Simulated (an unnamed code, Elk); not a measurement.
## Second-order optical response of CdCl2 (model structure)

Aim: the second-order susceptibility of CdCl2 (model structure), which has no centre of inversion. The cell was made here by substitution or stacking, whether or not such a phase is known. The cell is first relaxed with the unnamed code.

Calculated with Elk 11.2.3 (patched build); DFT, PBE, all-electron APW+lo, Dirac cores, scalar-relativistic bands, independent-particle optical response without local fields.

## (1) Starting point

The cell holds 3 atoms: 1 Cd and 2 Cl. Its edges and angles: a = 3.925 Å, b = 3.925 Å, c = 29.459 Å, α = 90.0°, β = 90.0°, γ = 90.0°. All Zn replaced by Cd in a single layer of ZnCl2. Vacuum lies along c. The height across the vacuum is the one that the program set for its solve, not the one typed.

## (2) Relaxation

The structure was built or cut out here, so it is relaxed before any spectrum is computed.

This step: DFT, PBE, plane-wave PAW, default files, scalar-relativistic, relaxation (unnamed code).

The input, input.yaml:

```yaml
crystal:
  lattice:
    - [3.92472393, 0.0, 0.0]
    - [0.0, 3.92472393, 0.0]
    - [0.0, 0.0, 18.6675]
  atoms:
    - { symbol: Cd, position: [0.0, 0.0, 0.5] }
    - { symbol: Cl, position: [0.5, 0.0, 0.57578716] }
    - { symbol: Cl, position: [0.0, 0.5, 0.42421284] }
  periodic: [true, true, false]
kpoints:
  mp_grid: { grid: [6, 6, 1] }
scf:
  occupations: { method: fermi_dirac, width: 0.05 }
hamiltonian:
  xc: pbe
output:
  forces: true
  stress: true
relax:
  f_tol: 0.02
  max_steps: 50
  cell: {}
```

Started as:

```sh
$ dft run input.yaml --threads 4 --pin off --max-ram 8192MiB --backend cpu --events-out ev --progress --plain --runs-dir out
```

Numbers of over 12 decimals in the logs are rounded to 6 here.

The log of the run:

```text
[...]
--- Relaxed structure (6 steps of the walk, 6 accepted, 1 SCFs on fresh bases) ---
  F+E_penalty+E_count = -10416.62395107 eV   max|allowed force component| = 8.622e-4 eV/Å   (the final SCF, on the basis selected at the relaxed cell)
  cell:  # Å, volume = 489.1405 Å³
    - [4.074812, 0, 0]
    - [0, 4.074812, 0.0]
    - [0, 0.0, 29.4590272372]
  atoms:
    - { symbol: Cd, position: [0, 0, 0.316838] }
    - { symbol: Cl, position: [0.5, 0, 0.366519] }
    - { symbol: Cl, position: [0, 0.5, 0.267157] }
[key lines of the parts left out:]
SCF converged after 6 iterations
Free energy (F): -10416.623951 eV
Fermi energy:    -6.083453 eV
P = ½ c Tr σ = 0.0045 N/m
```

Run time: 11 s. Hardware: 4 threads of Arm Neoverse V2, shared host; peak memory 0.66 GiB.

With the open boundary the program solves in a cell lengthened to 29.5 Å along the normal; volumes below are of that cell.

The steps of the relaxation:

| step | energy less that of the first step (eV) | largest force component (eV/Å) | volume (Å³) |
| --- | --- | --- | --- |
| 1 | 0.0000 | 0.8315 | 453.77 |
| 2 | -0.1132 | 0.0461 | 462.77 |
| 3 | -0.1183 | 0.0110 | 468.81 |
| 4 | -0.1241 | 0.0499 | 483.61 |
| 5 | -0.1249 | 0.0261 | 488.45 |
| 6 | -0.1250 | 0.0009 | 489.14 |
| 7* | -0.1258 | 0.0009 | 489.14 |

Relaxation steps marked * repeat the geometry before them on a plane-wave basis chosen anew for their cell, so energy and pressure can jump there.

The run keeps the 8 symmetry operations that it works with, so distortions that break them were not tested.

| cell as run | before | after | change |
| --- | --- | --- | --- |
| a (Å) | 3.925 | 4.075 | +3.8 % |
| b (Å) | 3.925 | 4.075 | +3.8 % |

The atoms that moved most (Å, along periodic axes as changes of fractional coordinates times the final cell, across vacuum about the mean position):

| atom | dx | dy | dz | length |
| --- | --- | --- | --- | --- |
| Cl3 | 0.000 | 0.000 | -0.049 | 0.049 |
| Cl2 | 0.000 | 0.000 | 0.049 | 0.049 |

The relaxed structure:

```cif
data_structure
_symmetry_space_group_name_H-M 'P 1'
_symmetry_Int_Tables_number 1
_cell_length_a 4.0748
_cell_length_b 4.0748
_cell_length_c 29.4590
_cell_angle_alpha 90.000
_cell_angle_beta 90.000
_cell_angle_gamma 90.000
_cell_volume 489.14
loop_
_atom_site_label
_atom_site_type_symbol
_atom_site_fract_x
_atom_site_fract_y
_atom_site_fract_z
_atom_site_occupancy
Cd1 Cd 0.00000 0.00000 0.31684 1
Cl2 Cl 0.50000 0.00000 0.36652 1
Cl3 Cl 0.00000 0.50000 0.26716 1
```

The relaxation ends with a largest force component of 8.6e-4 eV/Å.

## (3) Ground state

The self-consistent density comes first; it also tells whether there is a gap, which decides the occupations and the need for a Drude term.

This step: DFT, PBE, all-electron APW+lo, Dirac cores, scalar-relativistic bands, ground state (Elk 11.2.3 (patched build)).

The cell differs from the one that the last finished run ended in (c 29.459 → 18.668 Å).

The input, elk.in:

```
tasks
  0
  120

xctype
  20

nempty
  30

lorbcnd
  .true.

rgkmax
  7.0

swidth
  0.0018375

maxscl
  100

epsengy
  1e-05

sppath
  './'

avec
  7.700279085614 0.000000000000 0.000000000000
  0.000000000000 7.700279085614 0.000000000000
  0.000000000000 0.000000000000 35.276462431452

atoms
  2
  'Cd.in'
  1
  1.000000000000 0.000000000000 0.500000000000   0.000 0.000 0.000
  'Cl.in'
  2
  0.500000000000 1.000000000000 0.578401345700   0.000 0.000 0.000
  1.000000000000 0.500000000000 0.421598654300   0.000 0.000 0.000

ngridk
  14 14 1
```

Started as:

```sh
$ OMP_NUM_THREADS=4 elk
```

The log of the run:

```text
┌─────────────────────────┐
│ Elk code version 11.2.3 │
└─────────────────────────┘

All units are atomic (Hartree, Bohr, etc.)

┌─────────────────────────────────────────────────┐
│ Ground-state run starting from atomic densities │
└─────────────────────────────────────────────────┘

Lattice vectors :
   7.700279086       0.000000000       0.000000000
   0.000000000       7.700279086       0.000000000
   0.000000000       0.000000000       35.27646243

Reciprocal lattice vectors :
  0.8159685172       0.000000000       0.000000000
[...]
species : 2 (Cl)
   atom 1                    :    15.50116895     (  0.2206816267E-04)
   atom 2                    :    15.50116895     (  0.2206816267E-04)
 total in muffin-tins        :    77.44243363
 total calculated charge     :    81.99929818
 total charge                :    82.00000000
 error                       :   0.7018199935E-03

┌──────────────────────────────┐
│ Self-consistent loop stopped │
└──────────────────────────────┘

Warning : core states of species 1 leak from the muffin-tin :   0.3342054959E-03

Warning : the occupied levels lie far from the species files' linearisation energy :   0.4927465605

Wrote STATE.OUT
[key lines of the parts left out:]
total energy                :     -6519.1293360577
```

This step gave:

- total energy: -6519 Ha
- Fermi energy: -4.848 eV
- DOS at the Fermi level: 2.00e-9 states/eV/cell
- gap on the k-mesh: 3.651 eV
- direct gap on the mesh: 3.651 eV

There is a gap, 3.65 eV on this mesh (points off the mesh can give less).

## (4) Independent particles

The spectrum is a sum over vertical transitions between filled and empty bands at the fixed density, so many empty bands are needed.

This step: DFT, PBE, all-electron APW+lo, Dirac cores, scalar-relativistic bands, independent-particle optical response without local fields (Elk 11.2.3 (patched build)).

elk.in, as its differences from that of step 3:

```diff
@@ -1,4 +1,7 @@
 tasks
-  0
-  120
+  121
+
+optcomp
+  1 1
+  3 3
 
@@ -17,9 +20,7 @@
 swidth
-  0.0018375
+  0.0055124
 
-maxscl
-  100
-
-epsengy
-  1e-05
+wplot
+  400 100 0
+  0.0 0.55124
```

Started as:

```sh
$ OMP_NUM_THREADS=4 elk
```

The log of the run:

```text
┌─────────────────────────────────┐
│ Elk code version 11.2.3 started │
└─────────────────────────────────┘

Info(readinput): the functional depends on the density's gradient
 muffin-tin radial points multiplied by    2.00000
 (not where nrmtscf is given)

┌────────────────────┐
│ Current task : 121 │
└────────────────────┘
Info(checkmt): changed muffin-tin radius of species 1 (Cd) from   2.6000 to   2.5407
Info(checkmt): changed muffin-tin radius of species 2 (Cl) from   2.2000 to   2.1498

Info(findsymcrys): atomic basis shift (lattice) :
   0.000000000       0.000000000      0.5000000000
See GEOMETRY.OUT for new atomic positions

Info(dielectric):
 dielectric tensor written to EPSILON_ij.OUT
 optical conductivity written to SIGMA_ij.OUT
 for components
  i = 1, j = 1
  i = 3, j = 3

┌──────────────────┐
│ Elk code stopped │
└──────────────────┘
```

Numbers from this step:

| Property | Result |
| --- | --- |
| static polarisability along x | 0.9963 Å |
| strongest absorbance peak | 10.24 eV |
| peak absorbance | 10.25 % |

The absorbance of the free sheet, E ∥ x has structure finer than the step of the table below, so its rows give means over 0.5 eV, whole bins alone (the curve runs from 0 to 15.0 eV). Peaks (eV: height): 5.44: 4.55, 8.14: 8.96, 10.24: 10.3.

Values under the direct gap are tails of Lorentzian lines. The absorbance of the free sheet, E ∥ x by photon energy; means over each step:

| photon energy (eV) | absorbance of the free sheet, E ∥ x (%) |
| --- | --- |
| 0.5 | 0.00105 |
| 1.0 | 0.00416 |
| 1.5 | 0.0102 |
| 2.0 | 0.0210 |
| 2.5 | 0.0420 |
| 3.0 | 0.0952 |
| 3.5 | 0.445 |
| 4.0 | 1.26 |
| 4.5 | 1.73 |
| 5.0 | 2.88 |
| 5.5 | 4.11 |
| 6.0 | 3.01 |
| 6.5 | 2.90 |
| 7.0 | 3.49 |
| 7.5 | 4.68 |
| 8.0 | 7.96 |
| 8.5 | 7.43 |
| 9.0 | 7.21 |
| 9.5 | 6.89 |
| 10.0 | 9.06 |
| 10.5 | 10.0 |
| 11.0 | 9.06 |
| 11.5 | 6.55 |
| 12.0 | 5.81 |
| 12.5 | 6.25 |
| 13.0 | 5.46 |
| 13.5 | 4.99 |
| 14.0 | 4.47 |
| 14.5 | 4.14 |

## (5) Second-harmonic generation

χ(2) couples two photons to one and vanishes in a crystal with a centre of inversion.

This step: DFT, PBE, all-electron APW+lo, Dirac cores, scalar-relativistic bands, independent-particle second-harmonic generation (Elk 11.2.3 (patched build)).

elk.in, as its differences from that of step 4:

```diff
@@ -1,7 +1,7 @@
 tasks
-  121
+  125
 
 optcomp
-  1 1
-  3 3
+  1 1 3
+  3 1 1
 
@@ -20,7 +20,7 @@
 swidth
-  0.0055124
+  0.0018375
 
 wplot
-  400 100 0
-  0.0 0.55124
+  240 100 0
+  0.0 0.2205
```

Started as:

```sh
$ OMP_NUM_THREADS=4 elk
```

The log of the run:

```text
┌─────────────────────────────────┐
│ Elk code version 11.2.3 started │
└─────────────────────────────────┘

Info(readinput): the functional depends on the density's gradient
 muffin-tin radial points multiplied by    2.00000
 (not where nrmtscf is given)

Info(elk): several copies of Elk may be running in this path
(this could be intentional, or result from a previous crash,
 or arise from an incorrect MPI compilation)

┌────────────────────┐
│ Current task : 125 │
└────────────────────┘
Info(checkmt): changed muffin-tin radius of species 1 (Cd) from   2.6000 to   2.5407
[...]
Info(findsymcrys): atomic basis shift (lattice) :
   0.000000000       0.000000000      0.5000000000
See GEOMETRY.OUT for new atomic positions

Info(nonlinopt):
 Following the convention in Phys. Rev. B 48, 11705 (1993) and
 Phys. Rev. B 53, 10751 (1996), the second-order response
 functions χ_II(-2ω;ω,ω), η_II(-2ω;ω,ω) and i/2ω σ_II(-2ω;ω,ω)
 were written to the files CHI_II_2WWW_abc.OUT,
 ETA_II_2WWW_abc.OUT and SIGMA_II_2WWW_abc.OUT, respectively

 The total second-order response function χ(-2ω;ω,ω) was
 written to the file CHI_2WWW_abc.OUT

 This was done for Cartesian components :
  a = 1, b = 1, c = 3
  a = 3, b = 1, c = 1

┌──────────────────┐
│ Elk code stopped │
└──────────────────┘
```

Read-outs, printed or worked out from the files:

| Quantity | Value |
| --- | --- |
| largest chi(2) component at low energy | 5.856 nm pm/V |
| largest chi(2) at a resonance | 101.1 nm pm/V |

The |χ(2)(−2ω;ω,ω)| by pump photon energy; values in nm pm/V:

| pump photon energy (eV) | xxz | zxx |
| --- | --- | --- |
| 0.2 | 5.86 | 5.90 |
| 0.4 | 6.00 | 6.06 |
| 0.6 | 6.25 | 6.33 |
| 0.8 | 6.63 | 6.75 |
| 1.0 | 7.18 | 7.36 |
| 1.2 | 7.95 | 8.24 |
| 1.4 | 9.03 | 9.54 |
| 1.6 | 10.6 | 11.5 |
| 1.8 | 12.6 | 14.5 |
| 2.0 | 20.0 | 27.1 |
| 2.2 | 35.4 | 26.4 |
| 2.4 | 54.3 | 29.7 |
| 2.6 | 61.3 | 37.4 |
| 2.8 | 57.7 | 42.5 |
| 3.0 | 41.2 | 44.4 |
| 3.2 | 41.5 | 30.9 |
| 3.4 | 42.3 | 36.9 |
| 3.6 | 42.3 | 41.9 |
| 3.8 | 41.1 | 46.9 |
| 4.0 | 56.9 | 37.9 |
| 4.2 | 29.1 | 21.7 |
| 4.4 | 17.3 | 21.4 |
| 4.6 | 24.2 | 31.5 |
| 4.8 | 25.6 | 54.0 |
| 5.0 | 26.1 | 82.4 |
| 5.2 | 12.6 | 87.1 |
| 5.4 | 25.4 | 19.6 |
| 5.6 | 38.8 | 6.63 |
| 5.8 | 9.11 | 4.15 |

## (6) Outcome

```json
{
  "static polarisability along x": "0.996 Å",
  "strongest absorbance peak": "10.2 eV",
  "peak absorbance": "10.3 %",
  "largest chi(2) component at low energy (second-harmonic generation, zxx)": "5.86 nm pm/V"
}
```

**Reading.** The largest component at low energy is 5.86 nm pm/V; the highest resonance of the components run reaches 101 nm pm/V on the program's fine grid, a height that hangs on mesh and broadening. Excitons and phonon-assisted transitions are missing, and so are local fields; PBE gaps are as a rule too small, which pulls the onset down and the polarisability up. The sum runs over mesh points, so small or evenly spaced maxima can still be ripples of the mesh. In the base run the cell is 18.7 Å high, and the in-plane polarisability is (ε − 1) times that height over 4π; a run in another cell uses its own height. These are independent-particle sums without local fields or excitons, and a gap that is too small makes χ(2) too large. The scripts print values over the cell's volume; the tables give them times the cell height, 1.87 nm. Besides steps told in other documents, this task had 3 steps that ran out of time; those not told in a step above aren't shown.

[Machine, clock and banner lines and Python warnings are left out of the logs.]

[Logs are printed without paths, hosts, clocks, repeated set-up lines and the standing remarks that a program may print on its own settings, such as how far it seeks lower states.]

[Hosts, paths, dates, database ids (printed as entryN), source tags and the programs' standing remarks are cut or masked in the printed files.]
